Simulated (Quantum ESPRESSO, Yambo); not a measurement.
An input for Yambo 5.3.0 (CsH (Fm-3m)):

```
HF_and_locXC
gw0
dyson
ppa
em1d
rim_cut
RandQpts= 1000000
RandGvec= 1 RL
EXXRLvcs= 64 Ry
VXCRLvcs= 256 Ry
Chimod= "HARTREE"
% BndsRnXp
 1 | 49 |
%
NGsBlkXp= 6 Ry
% LongDrXp
 1 | 1 | 1 |
%
% GbndRnge
 1 | 49 |
%
DysSolver= "n"
ExtendOut
PPAPntXp= 27.21138 eV
% QPkrange
 1 | 8 | 2 | 9 |
%
GfnQPdb= "E < ./gw1/ndb.QP"
```

The database entry behind the starting cell differs from later determinations by our own check (0.1 to 0.3 % short, probably kX units), so it need not match the best structure at ambient conditions.

```sh
OMP_NUM_THREADS=1 mpirun -n 4 yambo -F gw2.in -J gw2,gw1_W -C gw2 > gw2.log
```

The stored states that it reads are on a 4×4×4 mesh. Symmetry: Fm-3m, No. 225, cubic system. The conventional cell has a = 6.376 Å, b = 6.376 Å, c = 6.376 Å, α = 90.00°, β = 90.00°, γ = 90.00°. Cs has 6 H at 3.19 Å nearest. H has 6 Cs at 3.19 Å nearest. Farther neighbours are not listed.

Q: How long will it take on 4 MPI ranks of Arm Neoverse V1, shared host, and how much memory?

It took 69 s; on shared hardware allow 35 s to 2.3 min. Peak host memory was 1.4 GiB.

The screening grows as filled bands × empty bands × pairs of k points, times the square of the screening basis for the matrix.

[Paths, hosts, dates, memory and timing lines, banners, echoed tables and standing remarks are left out of the program output.]

[Logs are printed without paths, hosts, clocks, repeated set-up lines and the standing remarks that a program may print on its own settings, such as how far it seeks lower states.]

[Runs of the session that timed out or met a known fault of the program may be left out.]

[Hosts, paths, dates, database ids (printed as entryN), source tags and the programs' standing remarks are cut or masked in the printed files.]

[This study's Quantum ESPRESSO runs used version 7.5.]
